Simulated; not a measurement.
## Formation energy and levels of the substitutional impurity Sb_Ba in BaBr2 (Pnma)

Aim: at which Fermi levels does Sb_Ba in BaBr2 (Pnma) change its charge? The model is a cell of 72 host atoms with 1 Ba taken out and 1 Sb put in.

Method: place-levels on PBEsol runs: charge-transition levels and formation energies with image-charge correction and potential alignment at the atomic sites; PAW set soft_1.

**1. The structure**

The cell holds 72 atoms: 23 Ba, 48 Br and 1 Sb. Its edges and angles: a = 16.302 Å, b = 14.718 Å, c = 9.828 Å, α = 90.0°, β = 90.0°, γ = 90.0°. It derives from BaBr2 (space group Pnma). Nearest the centre at fractional (0.374, 0.417, 0.618): Sb15 at 0.00 Å, Br22 at 3.18 Å, Br23 at 3.20 Å, Br11 at 3.20 Å, Br60 at 3.26 Å, Br19 at 3.34 Å, Br8 at 3.36 Å, Br20 at 3.36 Å.

Screening for the image-charge correction: ε∞ = (3.83, 3.85, 3.88), ε0 = (11.30, 10.17, 11.19), from a response run on this crystal (DFPT, PBEsol) at that run's own cell.

The cell's shortest repeat is 9.8 Å.

**2. Charge states**

Levels follow from differences of total energies between charge states, each relaxed by itself.

Random displacements of about 0.05 Å break the site symmetry at the start, so that the relaxation can reach a distorted minimum if there is one. Forces are taken at one point at (¼, ¼, ¼). The cell holds 1 electron fewer than the neutral one, with a uniform background that keeps it neutral on the whole.

The sampling was tested on the host first: at the k-points planned (1x1x1 shifted 0.25 0.25 0.25) its energy lies 0.000 eV an atom from the dense-mesh value, under the bound of 0.02 eV set for this test; that bounds the host's error, not the defect's.

One of the inputs; charge, spin and start change from state to state.

The input, qp1.relax/input.yaml:

```yaml
crystal:
  lattice:
    - [16.3017604, 0.0, 0.0]
    - [0.0, 14.71759611, 0.0]
    - [0.0, 0.0, 9.8277446]
  atoms:
    - { symbol: Ba, position: [0.12374209, 0.08333333, 0.88239027] }
    - { symbol: Ba, position: [0.37625791, 0.25, 0.11760973] }
    - { symbol: Ba, position: [0.37374209, 0.08333333, 0.61760973] }
    - { symbol: Ba, position: [0.12625791, 0.25, 0.38239027] }
[... 1 atom line left out ...]
    - { symbol: Br, position: [0.48606126, 0.25, 0.83082223] }
[... 1 atom line left out ...]
    - { symbol: Br, position: [0.23606126, 0.25, 0.66917777] }
[... 2 atom lines left out ...]
    - { symbol: Br, position: [0.42851217, 0.25, 0.42977057] }
[... 1 atom line left out ...]
    - { symbol: Ba, position: [0.12374209, 0.41666667, 0.88239027] }
[... 1 atom line left out ...]
    - { symbol: Sb, position: [0.37374209, 0.41666667, 0.61760973] }
    - { symbol: Ba, position: [0.12625791, 0.58333333, 0.38239027] }
[... 1 atom line left out ...]
    - { symbol: Br, position: [0.48606126, 0.58333333, 0.83082223] }
    - { symbol: Br, position: [0.26393874, 0.41666667, 0.33082223] }
    - { symbol: Br, position: [0.23606126, 0.58333333, 0.66917777] }
[... 1 atom line left out ...]
    - { symbol: Br, position: [0.32148783, 0.41666667, 0.92977057] }
    - { symbol: Br, position: [0.42851217, 0.58333333, 0.42977057] }
    - { symbol: Br, position: [0.07148783, 0.41666667, 0.57022943] }
[... 2 atom lines left out ...]
    - { symbol: Ba, position: [0.37374209, 0.75, 0.61760973] }
[... 12 atom lines left out ...]
    - { symbol: Ba, position: [0.62625791, 0.25, 0.38239027] }
[... 8 atom lines left out ...]
    - { symbol: Ba, position: [0.62374209, 0.41666667, 0.88239027] }
[... 2 atom lines left out ...]
    - { symbol: Ba, position: [0.62625791, 0.58333333, 0.38239027] }
    - { symbol: Br, position: [0.51393874, 0.41666667, 0.16917777] }
[... 6 atom lines left out ...]
    - { symbol: Br, position: [0.57148783, 0.41666667, 0.57022943] }
[... 11 atom lines left out ...]
    - { symbol: Br, position: [0.57148783, 0.75, 0.57022943] }
  host:
    repeats: [2, 3, 1]
    atoms:
      - { symbol: Ba, position: [0.24748418, 0.25, 0.88239027] }
      - { symbol: Ba, position: [0.75251582, 0.75, 0.11760973] }
      # ... 10 more atoms of the perfect host
total_charge: 1
basis:
  ecutwfc: 420
  xc_grid: 2
hamiltonian:
  xc: pbesol
  pseudopotentials: { kind: paw, paw: { folder: soft_1 }, xc_functional: pbe }
kpoints:
  mp_grid: { grid: [1, 1, 1], shift: [0.25, 0.25, 0.25] }
scf:
  occupations: { method: fixed }
  max_iter: 60
output:
  forces: true
  charged_corrections:
    epsilon: [3.83, 3.85, 3.88]
    static_epsilon: [11.3, 10.17, 11.19]
    defect_position: [0.373742, 0.416667, 0.61761]
relax:
  f_tol: 0.02
  max_steps: 80
  random_displacement: { amplitude: 0.05, seed: 8275 }
checkpoint:
  write: "../qp1.relax.run"
  compress: false
  write_wavefunctions: true
  write_every: 100000
```

Started as:

```bash
dft run input.yaml --threads 4 --pin off --max-ram 15073MiB --backend cpu --events-out ev --progress --plain --runs-dir out
```

The relaxed structure is kept and the sampling changed to a 2×2×2 shifted mesh.

The run of this state that the levels use, under PBEsol:

The input, qp1.point/input.yaml:

```yaml
crystal:
  checkpoint: "../qp1.relax.run"
  host: checkpoint
total_charge: 1
basis:
  ecutwfc: 420
  xc_grid: 2
hamiltonian:
  xc: pbesol
  pseudopotentials: { kind: paw, paw: { folder: soft_1 }, xc_functional: pbe }
kpoints:
  mp_grid: { grid: [2, 2, 2], shift: [0.5, 0.5, 0.5] }
scf:
  occupations: { method: fermi_dirac, width: 0.01 }
  max_iter: 60
output:
  forces: true
  eigenvalues: true
  charged_corrections:
    epsilon: [3.83, 3.85, 3.88]
    static_epsilon: [11.3, 10.17, 11.19]
    defect_position: [0.373742, 0.416667, 0.61761]
  eigenstates: { localisation: true }
  populations: true
  band_densities: [{ bands: [v1, v1] }, { bands: [c1, c1] }]
  write_density: true
  write_potential: true
  volumetric_format: npy
  elf: true
checkpoint:
  read: "../qp1.relax.run"
  write: "../qp1.point.run"
  compress: false
  write_wavefunctions: false
  write_every: 100000
```

Relaxations under PBEsol at one point at (¼, ¼, ¼); times on 4 threads of Arm Neoverse V2, shared host:

| charge | moment (μB) | occupations | outcome | steps | largest displacement against the far atoms (Å) | time |
| --- | --- | --- | --- | --- | --- | --- |
| 0 | 1 | fixed | converged | 9 | 0.44 | 10 min |
| +1 | 0 | fixed | converged | 11 | 0.63 | 5.6 min |

Single points under PBEsol at a 2×2×2 shifted mesh; times on 4 threads of Arm Neoverse V2, shared host:

```
charge  moment (μB)  occupations    outcome     time
     0            1  fermi-dirac  converged  8.3 min
    +1            0  fermi-dirac  converged  4.1 min
```

Distances (Å) from Sb15 to the nearest atoms after relaxation with PBEsol:

```
charge  moment (μB)       1.       2.       3.       4.       5.       6.
     0            1  Br 2.84  Br 2.85  Br 3.00  Br 3.03  Br 3.15  Br 3.32
    +1            0  Br 2.72  Br 2.81  Br 2.81  Br 2.89  Br 2.90  Br 3.26
```

**3. Levels against the band edges, PBEsol**

A charged cell interacts with its images and the background, and its potential has another zero than the host's. place-levels removes the first by a point-charge model, screened by the static dielectric constant since the ions have relaxed around the charge, and the second by comparing potentials at atoms far from the defect.

The host is a run of the defect-free crystal in the same cutoffs, grids and k-points, so that basis and sampling errors cancel in part in the differences. Its band edges come from a run of the primitive cell that searches the zone for them. The host is run in a cell of 36 atoms on a matching mesh. Chemical potentials are energies per atom of Ba (bcc) and Sb (A7 rhombohedral), run with the same functional and cutoff.

The input, levels.point.yaml:

```yaml
host:
  run: host.point.run
  levels_from: { run: edges.point.run }
states: [q0_M1.point.run, qp1.point.run]
geometry_from:
  q0_M1.point.run: q0_M1.relax.run
  qp1.point.run: qp1.relax.run
  host.point.run: host.relax.run
chemical_potentials:
  Ba:
    energy: -5862.758863
    dataset: "<sha256 of the dataset>"
  Sb:
    energy: -6408.164209
    dataset: <sha256 of the dataset>
epsilon: [3.83, 3.85, 3.88]
static_epsilon: [11.3, 10.17, 11.19]
vertical:
  - { from: qp1.point.run, to: qp1.point_neutral.run }
```

Started as:

```bash
dft place-levels levels.point.yaml -- --threads 4 --pin off --max-ram 15073MiB
```

Numbers of over 12 decimals in the logs are rounded to 6 here.

Log:

```text
[... repeated set-up lines and file paths are left out, and long positions are rounded to six places ...]
(+1/0) 2.287 eV above the valence edge, 1.829 eV under the conduction edge
formation energy of charge +1: +4.227 eV with the Fermi level at the valence edge
formation energy of charge 0: +6.514 eV with the Fermi level at the valence edge
vertical +1 to 0: no energy, since no alignment is typed
  the change from vertical[0].from (qp1.point.run) to vertical[0].to (qp1.point_neutral.run): by its potential at epsilon [3.83, 3.85, 3.88] it stands at 0.324 0.417 0.545, with an rms radius of about 2.7 Å (1.6 1.5 1.6 Å across the planes of the cell's [...]
  edges by pbesol of host.levels_from (edges.point.run), its mesh sampled to repeats of 29.44 Å (the valence edge +0.041 eV and the conduction edge -0.260 eV from those of the host's own run), gap 4.116 eV; the host is sampled to repeats of 35.39 Å
  the defect's cells are sampled to repeats of 35.39 Å, like sampling
  charge +1: -272765.0967 eV with its correction of +0.082 eV, at epsilon [11.3, 10.17, 11.19], aligned at sites: -0.0482 eV, mean over 60 atomic sites at or beyond 4.91 Å from the defect at [0.3737, 0.4167, 0.6176], with +0.000325 for the charge's moments [...]
  charge 0: +0.000 eV for its dipole among its images, +0.087 omitted
  of states[1] (qp1.point.run): its displacements don't fall off away from the defect: farther atoms stand 0.074 Å off the host's places. [...]
  of states[0] (q0_M1.point.run): the far atoms show a dipole or second moment of the defect's charge, for which the correction takes or leaves out 0.087 eV: further moments aren't read, and the relaxed atoms' own pattern can pass for one, so compare a larger [...]
  of vertical[0].from (qp1.point.run): its displacements don't fall off away from the defect: farther atoms stand 0.074 Å off the host's places. [...]
  of vertical[0].to (qp1.point_neutral.run): its displacements don't fall off away from the defect: farther atoms stand 0.074 Å off the host's places. [...]
```

The job ended after 0.2 s (4 threads of Arm Neoverse V2, shared host).

Levels between the charges placed, in eV above the valence top:

|  | gap (eV) | (+1/0) |
| --- | --- | --- |
| PBEsol | 4.12 | 2.29 |

Corrections by state:

| charge | moment (μB) | image terms and alignment (eV) | band filling (eV) | ε used | over the lowest of its charge, as the program ranks them, band filling apart (eV) |
| --- | --- | --- | --- | --- | --- |
| +1 | 0.0 | 0.082 | - | principal values (10.17, 11.19, 11.30) | 0.000 |
| 0 | 1.0 | 0.000 | - | - | 0.000 |

The charged structures listed were also run neutral, and place-levels reads from each pair, by the potential or the spins, how wide the charge is by which they differ; that can be the carrier of either run.

```csv
charge,rms radius (Å),spread where it is widest against the cell (Å),wide from (Å),reading
+1,2.7,1.57,1.70,narrow
```

The neutral runs of these pairs need not share the spin of the lowest neutral state, and very wide values only mean spread over the cell.

From the program's caveats on the states, each cut to its opening words:

- charge +1: its displacements don't fall off away from the defect: farther atoms stand 0.074 Å off the host's places
- charge 0 (1 μB): the far atoms show a dipole or second moment of the defect's charge, for which the correction takes or leaves out 0.087 eV: further moments aren't read, and [...]
- charge 0 (1 μB): its displacements don't fall off away from the defect: farther atoms stand 0.058 Å off the host's places
- charge 0 (1 μB): flagged: stability check not made

The host's formation energy from the elements is -2.250 eV per atom; it sets how far the chemical potentials can move.

Limit set by the element alone; other compounds of these elements are not counted. Chemical potentials from the elements' reference states: Ba 0.00 eV, Br -3.38 eV, Sb 0.00 eV. Formation energy by charge state (Ba-rich; gap 4.12 eV):

```csv
charge,at valence top (eV),at conduction bottom (eV),correction included (eV)
+1,4.23,8.34,0.08
0,6.51,6.51,0.00
```

```
Fermi level (eV)  lowest formation energy (eV)
            0.00                          4.23
            0.37                          4.60
            0.75                          4.98
            1.12                          5.35
            1.50                          5.72
            1.87                          6.10
            2.25                          6.47
            2.62                          6.51
            2.99                          6.51
            3.37                          6.51
            3.74                          6.51
            4.12                          6.51
```

Limit set by the element alone; other compounds of these elements are not counted. Chemical potentials from the elements' reference states: Br 0.00 eV, Ba -6.75 eV, Sb 0.00 eV. Formation energies (Br-rich), with the Fermi level at the valence top and at the conduction bottom (gap 4.12 eV):

| charge | at valence top (eV) | at conduction bottom (eV) | correction included (eV) |
| --- | --- | --- | --- |
| +1 | -2.52 | 1.59 | 0.08 |
| 0 | -0.24 | -0.24 | 0.00 |

Fermi level (eV), lowest formation energy (eV) and a bar from the least value:
```
     0.00      -2.52 
     0.37      -2.15 #####
     0.75      -1.78 ##########
     1.12      -1.40 ###############
     1.50      -1.03 ####################
     1.87      -0.65 #########################
     2.25      -0.28 #############################
     2.62      -0.24 ##############################
     2.99      -0.24 ##############################
     3.37      -0.24 ##############################
     3.74      -0.24 ##############################
     4.12      -0.24 ##############################
```

**4. The same at the relaxations' own k-points**

The relaxations' own energies give the levels at their sampling, for comparison.

The input, levels.relax_mesh.yaml:

```yaml
host:
  run: host.relax.run
  levels_from: { run: edges.relax.run }
states: [q0_M1.relax.run, qp1.relax.run]
chemical_potentials:
  Ba:
    energy: -5862.758863
    dataset: "<sha256 of the dataset>"
  Sb:
    energy: -6408.164209
    dataset: <sha256 of the dataset>
```

Started as:

```bash
dft place-levels levels.relax_mesh.yaml -- --threads 4 --pin off --max-ram 15073MiB
```

Log:

```text
(+1/0) 2.287 eV above the valence edge, 1.829 eV under the conduction edge
formation energy of charge +1: +4.227 eV with the Fermi level at the valence edge
formation energy of charge 0: +6.514 eV with the Fermi level at the valence edge
  edges by pbesol of host.levels_from (edges.relax.run), its mesh sampled to repeats of 29.44 Å (the valence edge +0.041 eV and the conduction edge -0.260 eV from those of the host's own run), gap 4.116 eV; the host is sampled to repeats of 17.70 Å
[... the lines on each state left out ...]
```

Elapsed: 0.09 s, on 4 threads.

Levels between neighbouring charges, in eV above the valence top:

|  | gap (eV) | (+1/0) |
| --- | --- | --- |
| one point at (¼, ¼, ¼) | 4.12 | 2.29 |
| a 2×2×2 shifted mesh | 4.12 | 2.29 |

Going from one point at (¼, ¼, ¼) to a 2×2×2 shifted mesh moves the levels that carry no band-filling term by up to 0.00 eV and formation energies against the elements by up to 0.00 eV.

**5. A changed set-up**

In this try the input is made faulty on purpose, to show what that does.

Another version of the file is tried.

levels.try0.yaml is levels.point.yaml with these lines changed:

```diff
-  Ba:
-    energy: -5862.758863
-    dataset: "<sha256 of the dataset>"
-  Sb:
-    energy: -6408.164209
-    dataset: <sha256 of the dataset>
+  Ba: -5862.758863
+  Sb: -6408.164209
```

Started as:

```bash
dft place-levels levels.try0.yaml -- --threads 4 --pin off --max-ram 15073MiB
```

Log:

```text
Error: YAML parse error: error: line 10 column 3: chemical_potentials.Sb: expected a mapping of `energy` and `dataset` (the content sha256 that the runs behind the energy print of the element's pseudopotential file), got a number
  --> <input>:10:3
   |
 8 |   host.point.run: host.relax.run
 9 | chemical_potentials:
10 |   Ba: -5862.758863
   |   ^ chemical_potentials.Sb: expected a mapping of `energy` and `dataset` (the content sha256 that the runs behind the energy print of the element's pseudopotential file), got a number
11 |   Sb: -6408.164209
12 | epsilon: [3.83, 3.85, 3.88]
   |
```

Wall time 0.01 s (4 threads of Arm Neoverse V2, shared host).

The change: chemical potentials as bare numbers.

No levels were formed: the file was rejected.

**6. Summary of results**

| Property | Result |
| --- | --- |
| gap of the host | 4.12 eV (PBEsol) |
| level (plus 1/0) | 2.29 eV above the valence top |
| lowest of the charges placed, just above the valence top (0.02 eV) | +1 |
| lowest of the charges placed, just below the conduction bottom (0.02 eV) | 0 |
| lowest formation energy at mid-gap of the charges run, Ba-rich | 6.29 eV |
| lowest formation energy at mid-gap of the charges run, Br-rich | -0.47 eV |

In words: Of the charges placed (0 and +1), the lowest changes at 2.29 eV (+1/0) above the valence top, in a gap of 4.12 eV. Charges above +1 and below 0 were not placed, so these runs say nothing of levels that involve them. States placed: +1 at 0 μB; 0 at 1 μB. Other spin states or structures, where not listed, weren't placed. Sb is taken at its element; compounds, which aren't counted here, bound the chemical potentials and would shift these formation energies. The lowest formation energy (Br-rich) is negative across the gap, so the defect would form by itself: these chemical potentials lie beyond what competing compounds allow, or the host is unstable against it. Going from one point at (¼, ¼, ¼) to a 2×2×2 shifted mesh moves the levels that carry no band-filling term by up to 0.00 eV and formation energies against the elements by up to 0.00 eV. Limits: PBEsol makes the gap too small and tends to spread out bound carriers; spin–orbit coupling, which can matter with heavy atoms, is left out.

[Logs are printed without paths, hosts, clocks, repeated set-up lines and the standing remarks that a program may print on its own settings, such as how far it seeks lower states.]

[Hosts, paths, dates, database ids (printed as entryN), source tags and the programs' standing remarks are cut or masked in the printed files.]

[Where a table of states has a column of steps, it counts the stored structures, which are thinned; the runs took as many ionic steps or more.]

[A defect's name tells the site on which it was built; relaxed atoms can leave that site.]

[For some hosts the program warned that the k-mesh of the response run may be too coarse for force constants and the static dielectric constant; such warnings are not shown here.]
